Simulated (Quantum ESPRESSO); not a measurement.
## Bands by layer and vacuum level of monolayer T-CdCl2

Wanted: the bands by layer, the work function or ionisation potential, and valence spectra of monolayer T-CdCl2. Spin–orbit coupling is left out of the bands unless a step names it.

Program: Quantum ESPRESSO 7.5. Level of theory: DFT, PBEsol, plane waves, ultrasoft GBRV pseudopotentials, scalar-relativistic. Results are calculated unless marked as measured.

### 1. The starting structure

The cell holds 3 atoms: 2 Cl and 1 Cd. Cell: a = 3.850 Å, b = 3.850 Å, c = 17.910 Å, α = 90.0°, β = 90.0°, γ = 120.0°. It derives from CdCl2. How the cell was made: sheets cut from a layered crystal; 1 sheet. Regions: L1, 1 atom (1 Cl); L2, 1 atom (1 Cd); L3, 1 atom (1 Cl). Vacuum lies along c.

### 2. Relaxation

The cut or typed positions aren't at rest, and spectra shift with geometry, so the relaxation comes first. A dispersion term is on.

Contents of relax.in:

```
&control
  calculation = 'relax'
  prefix = 'pes'
  outdir = './tmp'
  pseudo_dir = './pp'
  tprnfor = .true.
  nstep = 45
  forc_conv_thr = 0.00117
/
&system
  ibrav = 0
  nat = 3
  ntyp = 2
  ecutwfc = 40.0
  ecutrho = 200.0
  occupations = 'smearing'
  nbnd = 21
  smearing = 'fd'
  degauss = 0.00147
  vdw_corr = 'dft-d3'
  dftd3_version = 4
/
&electrons
  conv_thr = 1.8e-08
  mixing_beta = 0.3
  electron_maxstep = 120
  mixing_mode = 'local-TF'
/
&ions
/
ATOMIC_SPECIES
Cl 35.4500 cl_pbesol_v1.4.uspp.F.UPF
Cd 112.4140 cd_pbesol_v1.uspp.F.UPF
CELL_PARAMETERS angstrom
 3.850000000 0.000000000 0.000000000
 -1.925000000 3.334197805 0.000000000
 0.000000000 0.000000000 17.910000000
ATOMIC_POSITIONS crystal
Cl 0.333333333 0.666666667 0.581239531
Cd 0.666666667 0.333333333 0.500000000
Cl 0.000000000 0.000000000 0.418760469
K_POINTS automatic
6 6 1 0 0 0
```

Started as:

```
OMP_NUM_THREADS=1 mpirun -n 4 pw.x -nk 4 -in relax.in > relax.out
```

The program printed:

```text
Program PWSCF v.7.5 starts

     This program is part of the open-source Quantum ESPRESSO suite
     for quantum simulation of materials; please cite
         "P. Giannozzi et al., J. Phys.:Condens. Matter 21 395502 (2009);
         "P. Giannozzi et al., J. Phys.:Condens. Matter 29 465901 (2017);
         "P. Giannozzi et al., J. Chem. Phys. 152 154105 (2020);
          URL
     in publications or presentations arising from this work. More details at

     Parallel version (MPI & OpenMP), running on       4 processor cores
     Number of MPI processes:                 4
     Threads/MPI process:                     1

     MPI processes distributed on     1 nodes
     128936 MiB available memory on the printing compute node when the environment starts

     Current dimensions of program PWSCF are:
     Max number of different atomic species (ntypx) = 10
     Max number of k-points (npk) =  40000
     Max angular momentum in pseudopotentials (lmaxx) =  4
     Message from routine setup:
     using ibrav=0 with symmetry is DISCOURAGED, use correct ibrav instead

     K-points division:     npool     =       4
     Subspace diagonalization in iterative solution of the eigenvalue problem:
     a serial algorithm will be used

     G-vector sticks info
     --------------------
     sticks:   dense  smooth     PW     G-vecs:    dense   smooth      PW
     Sum         745     583    163                74277    53099    8469

     Using Slab Decomposition

     bravais-lattice index     =            0
     lattice parameter (alat)  =       7.2754  a.u.
     unit-cell volume          =    1551.4732 (a.u.)^3
     number of atoms/cell      =            3
     number of atomic types    =            2
     number of electrons       =        26.00
     number of Kohn-Sham states=           21
     kinetic-energy cutoff     =      40.0000  Ry
     charge density cutoff     =     200.0000  Ry
     scf convergence threshold =      1.8E-08
     mixing beta               =       0.3000
     number of iterations used =            8  local-TF  mixing
     energy convergence thresh.=      1.0E-04
     force convergence thresh. =      1.2E-03
     Exchange-correlation= SLA  PW   PSX  PSC
                           (   1   4  10   8   0   0   0)
     nstep                     =           45

     celldm(1)=   7.275446  celldm(2)=   0.000000  celldm(3)=   0.000000
     celldm(4)=   0.000000  celldm(5)=   0.000000  celldm(6)=   0.000000

     crystal axes: (cart. coord. in units of alat)
               a(1) = (   1.000000   0.000000   0.000000 )
               a(2) = (  -0.500000   0.866025   0.000000 )
               a(3) = (   0.000000   0.000000   4.651948 )

     reciprocal axes: (cart. coord. in units 2 pi/alat)
               b(1) = (  1.000000  0.577350 -0.000000 )
               b(2) = (  0.000000  1.154701  0.000000 )
               b(3) = (  0.000000 -0.000000  0.214964 )

     PseudoPot. # 1 for Cl read from file:
     ./pp/cl_pbesol_v1.4.uspp.F.UPF
     Pseudo is Ultrasoft + core correction, Zval =  7.0
     Generated by new atomic code, or converted to UPF format
     Using radial grid of  909 points,  6 beta functions with:
                l(1) =   0
                l(2) =   0
                l(3) =   1
                l(4) =   1
                l(5) =   2
                l(6) =   2
     Q(r) pseudized with  8 coefficients,  rinner =    1.300   1.300   1.300
                                                       1.300   1.300

     PseudoPot. # 2 for Cd read from file:
     ./pp/cd_pbesol_v1.uspp.F.UPF
     Pseudo is Ultrasoft + core correction, Zval = 12.0
     Generated by new atomic code, or converted to UPF format
     Using radial grid of  889 points,  6 beta functions with:
                l(1) =   0
                l(2) =   0
                l(3) =   1
                l(4) =   1
                l(5) =   2
                l(6) =   2
     Q(r) pseudized with  6 coefficients,  rinner =    1.000   1.000   1.000
                                                       1.000   1.000

     atomic species   valence    mass     pseudopotential
     Cl                7.00    35.45000     Cl( 1.00)
     Cd               12.00   112.41400     Cd( 1.00)

     12 Sym. Ops., with inversion, found ( 6 have fractional translation)

   Cartesian axes

     site n.     atom                  positions (alat units)
         1        Cl     tau(   1) = (  -0.0000000   0.5773503   2.7038961  )
         2        Cd     tau(   2) = (   0.5000000   0.2886751   2.3259740  )
         3        Cl     tau(   3) = (   0.0000000   0.0000000   1.9480519  )

     --------------------------------------------
     DFT-D3 Dispersion Correction (3-body terms):
     --------------------------------------------
       Reference C6 values for interpolation:

         atom   Coordination number   C6
         Cl         0.000           184.69
         Cl         0.997           180.80
         Cd         0.000           936.38
         Cd         1.954           526.90

       Values used:

         atom   Coordination number  R0_AB[au]  C6      C8
         Cl         2.671            2.933    180.80   7543.49
         Cd         5.706            3.271    526.90  49267.81
         Cl         2.671            2.933    180.80   7543.49

         Molecular C6 ( Ry / a.u.^6 ) =      2468.21

     number of k points=     7  Fermi-Dirac smearing, width (Ry)=  0.0015
                       cart. coord. in units 2pi/alat
        k(    1) = (   0.0000000   0.0000000   0.0000000), wk =   0.0555556
        k(    2) = (   0.0000000   0.1924501   0.0000000), wk =   0.3333333
        k(    3) = (   0.0000000   0.3849002   0.0000000), wk =   0.3333333
        k(    4) = (   0.0000000  -0.5773503   0.0000000), wk =   0.1666667
        k(    5) = (   0.1666667   0.2886751   0.0000000), wk =   0.3333333
        k(    6) = (   0.1666667   0.4811252   0.0000000), wk =   0.6666667
        k(    7) = (   0.3333333   0.5773503   0.0000000), wk =   0.1111111

     Dense  grid:    74277 G-vectors     FFT dimensions: (  36,  36, 160)

     Smooth grid:    53099 G-vectors     FFT dimensions: (  30,  30, 144)

     Estimated max dynamical RAM per process >     115.74 MB

     Estimated total dynamical RAM >     408.57 MB

     Check: negative core charge=   -0.000001

     Initial potential from superposition of free atoms

     starting charge      25.4999, renormalised to      26.0000

     negative rho (up, down):  5.280E-02 0.000E+00
     Starting wfcs are   17 randomized atomic wfcs +    4 random wfcs

     total cpu time spent up to now is        4.0 secs

[...]
convergence has been achieved in  10 iterations

[...]
Forces acting on atoms (cartesian axes, Ry/au):

     atom    1 type  1   force =     0.00000000    0.00000000   -0.00249870
     atom    2 type  2   force =     0.00000000    0.00000000    0.00000000
     atom    3 type  1   force =     0.00000000    0.00000000    0.00249870

     Total force =     0.003534     Total SCF correction =     0.000008
     Energy error            =      1.9E-04 Ry
     Gradient error          =      2.5E-03 Ry/Bohr

     number of scf cycles    =   5
     number of bfgs steps    =   4

     energy             old  =    -181.1566877954 Ry
     energy             new  =    -181.1568728501 Ry

     CASE: energy            _new < energy            _old

     new trust radius        =       0.0208077066 bohr
     new conv_thr            =       0.0000000003 Ry

ATOMIC_POSITIONS (crystal)
Cl               0.3333333330        0.6666666670        0.5788714000
Cd               0.6666666670        0.3333333330        0.5000000000
Cl              -0.0000000000       -0.0000000000        0.4211286000

     XML data file
     NEW-OLD atomic charge density approx. for the potential

     Check: negative core charge=   -0.000001

[...]
per-process dynamical memory:    65.7 Mb

     Self-consistent Calculation

[...]
Threshold (ethr) on eigenvalues was too large:
     Diagonalizing with lowered threshold

[...]
total energy              =    -181.15692296 Ry
[...]
iteration #  3     ecut=    40.00 Ry     beta= 0.30
     Davidson diagonalization with overlap
     ethr =  3.39E-08,  avg # of iterations =  2.0

[...]
total cpu time spent up to now is      150.8 secs

     total energy              =    -181.15692437 Ry
     estimated scf accuracy    <       0.00000043 Ry

     iteration #  4     ecut=    40.00 Ry     beta= 0.30
     Davidson diagonalization with overlap
     ethr =  1.64E-09,  avg # of iterations =  2.7

     negative rho (up, down):  4.922E-02 0.000E+00

     total cpu time spent up to now is      153.5 secs

     total energy              =    -181.15692438 Ry
     estimated scf accuracy    <       0.00000019 Ry

     iteration #  5     ecut=    40.00 Ry     beta= 0.30
     Davidson diagonalization with overlap
     ethr =  7.25E-10,  avg # of iterations =  1.6

     negative rho (up, down):  4.923E-02 0.000E+00

     total cpu time spent up to now is      156.3 secs

     total energy              =    -181.15692439 Ry
     estimated scf accuracy    <       0.00000007 Ry

     iteration #  6     ecut=    40.00 Ry     beta= 0.30
     Davidson diagonalization with overlap
     ethr =  2.50E-10,  avg # of iterations =  1.1

     negative rho (up, down):  4.925E-02 0.000E+00

     total cpu time spent up to now is      159.0 secs

     total energy              =    -181.15692436 Ry
     estimated scf accuracy    <       0.00000004 Ry

     iteration #  7     ecut=    40.00 Ry     beta= 0.30
     Davidson diagonalization with overlap
     ethr =  1.64E-10,  avg # of iterations =  1.1

     negative rho (up, down):  4.927E-02 0.000E+00

     total cpu time spent up to now is      161.6 secs

     total energy              =    -181.15692434 Ry
     estimated scf accuracy    <       0.00000001 Ry

     iteration #  8     ecut=    40.00 Ry     beta= 0.30
     Davidson diagonalization with overlap
     ethr =  4.92E-11,  avg # of iterations =  2.0

     negative rho (up, down):  4.928E-02 0.000E+00

     total cpu time spent up to now is      164.3 secs

     total energy              =    -181.15692431 Ry
     estimated scf accuracy    <          5.0E-09 Ry

     iteration #  9     ecut=    40.00 Ry     beta= 0.30
     Davidson diagonalization with overlap
     ethr =  1.91E-11,  avg # of iterations =  2.0

     negative rho (up, down):  4.928E-02 0.000E+00

     total cpu time spent up to now is      167.2 secs

     total energy              =    -181.15692430 Ry
     estimated scf accuracy    <          8.7E-10 Ry

     iteration # 10     ecut=    40.00 Ry     beta= 0.30
     Davidson diagonalization with overlap
     ethr =  3.33E-12,  avg # of iterations =  4.1

     negative rho (up, down):  4.929E-02 0.000E+00

     total cpu time spent up to now is      169.3 secs

     End of self-consistent calculation

          k = 0.0000 0.0000 0.0000 (  6663 PWs)   bands (ev):

[...]
3.2464   4.0897   4.6935   4.6935   5.1451

          k = 0.0000 0.1925 0.0000 (  6639 PWs)   bands (ev):

[...]
3.5791   3.8421   4.7042   5.0806   5.3846

          k = 0.0000 0.3849 0.0000 (  6611 PWs)   bands (ev):

[...]
4.4483   4.8323   5.3994   5.4427   5.4928

          k = 0.0000-0.5774 0.0000 (  6636 PWs)   bands (ev):

   -17.4781 -17.4641 -10.7182 -10.6632 -10.3927 -10.2486 -10.1933  -7.7237
    -7.1033  -5.9376  -5.6883  -4.5835  -4.4768   0.3874   2.5634   4.8592
     5.0852   5.4092   5.8672   5.9888   6.3340

          k = 0.1667 0.2887 0.0000 (  6623 PWs)   bands (ev):

   -17.7258 -17.4161 -10.7213 -10.6131 -10.4732 -10.4172 -10.3425  -7.4239
    -6.1330  -5.9645  -5.2276  -4.7406  -4.6553   0.6937   3.2888   3.3819
     4.2354   4.2525   5.1423   5.1534   5.7987

          k = 0.1667 0.4811 0.0000 (  6615 PWs)   bands (ev):

   -17.5155 -17.4278 -10.6698 -10.5779 -10.3954 -10.3278 -10.2656  -7.6946
    -6.8018  -6.2062  -5.7094  -4.7431  -4.5635   0.7488   3.2587   4.4766
     5.0912   5.2079   5.6017   5.8596   6.1233

          k = 0.3333 0.5774 0.0000 (  6621 PWs)   bands (ev):

   -17.4375 -17.4375 -10.5410 -10.5410 -10.3632 -10.3632 -10.3256  -7.7566
    -6.5221  -6.5221  -6.1849  -4.6939  -4.6939   0.9774   4.1695   4.1695
     5.1787   5.7145   6.0517   6.0517   6.9249

     the Fermi energy is    -2.3806 ev

!    total energy              =    -181.15692430 Ry
     estimated scf accuracy    <          2.3E-10 Ry
     smearing contrib. (-TS)   =       0.00000000 Ry
     internal energy E=F+TS    =    -181.15692430 Ry

     The total energy is F=E-TS. E is the sum of the following terms:
     one-electron contribution =    -666.13993319 Ry
     hartree contribution      =     342.58955315 Ry
     xc contribution           =     -57.77829239 Ry
     ewald contribution        =     200.19978617 Ry
     DFT-D3 Dispersion         =      -0.02803804 Ry

     convergence has been achieved in  10 iterations

     negative rho (up, down):  4.929E-02 0.000E+00

     Forces acting on atoms (cartesian axes, Ry/au):

     atom    1 type  1   force =     0.00000000    0.00000000    0.00003596
     atom    2 type  2   force =     0.00000000    0.00000000    0.00000000
     atom    3 type  1   force =     0.00000000    0.00000000   -0.00003596

     Total force =     0.000051     Total SCF correction =     0.000003
     Energy error            =      5.1E-05 Ry
     Gradient error          =      3.6E-05 Ry/Bohr

     bfgs converged in   6 scf cycles and   5 bfgs steps
     (criteria: energy <  1.0E-04 Ry, force <  1.2E-03 Ry/Bohr)

     End of BFGS Geometry Optimization

     Final energy             =    -181.1569242975 Ry

     File ./tmp/pes.bfgs deleted, as requested
Begin final coordinates

ATOMIC_POSITIONS (crystal)
Cl               0.3333333330        0.6666666670        0.5788714000
Cd               0.6666666670        0.3333333330        0.5000000000
Cl              -0.0000000000       -0.0000000000        0.4211286000
End final coordinates

     XML data file, charge density, pseudopotentials, collected wavefunctions

     Called by init_run:

     Called by electrons:

     Called by c_bands:

     Called by *egterg:

     Called by h_psi:
                                        0.00s GPU  (     466 calls)

     General routines

     Parallel routines

=------------------------------------------------------------------------------=
   JOB DONE.
=------------------------------------------------------------------------------=
```

Wall time 2.9 min (4 MPI ranks of Intel Xeon at 2.50GHz (Skylake/Cascade Lake), shared host); 11 min of CPU time.

Relaxation path:

| step | energy less that of the first step (eV) | largest force (eV/Å) |
| --- | --- | --- |
| 1 | 0.0000 | 0.2451 |
| 2 | -0.0023 | 0.2165 |
| 3 | -0.0046 | 0.1849 |
| 4 | -0.0072 | 0.1371 |
| 5 | -0.0098 | 0.0642 |
| 6 | -0.0105 | 0.0009 |

The atoms that moved most (Å):

| atom | dx | dy | dz | length |
| --- | --- | --- | --- | --- |
| Cl1 | 0.000 | 0.000 | -0.042 | 0.042 |
| Cl3 | 0.000 | 0.000 | 0.042 | 0.042 |

The relaxed structure:

```
CELL_PARAMETERS angstrom
3.85000 0.00000 0.00000
-1.92500 3.33420 0.00000
0.00000 0.00000 17.91000
ATOMIC_POSITIONS crystal
Cl 0.33333 0.66667 0.57887
Cd 0.66667 0.33333 0.50000
Cl 0.00000 0.00000 0.42113
```

Numbers from this step:

| Property | Result |
| --- | --- |
| free energy | -2464.7655 eV |
| Fermi energy | -2.381 eV |
| gap on the k-mesh | 3.949 eV |

The relaxation ends 3.5 meV an atom lower, with a largest force of 9.2e-4 eV/Å.

(Continued in part 2 of 3.)

[Logs are printed without paths, hosts, clocks, repeated set-up lines and the standing remarks that a program may print on its own settings, such as how far it seeks lower states.]

[Hosts, paths, dates, database ids (printed as entryN), source tags and the programs' standing remarks are cut or masked in the printed files.]

[Maps of the electrostatic potential energy from the unnamed code leave out the sawtooth potential of an applied field or a dipole correction, so their vacuum need not be flat; work functions include it.]
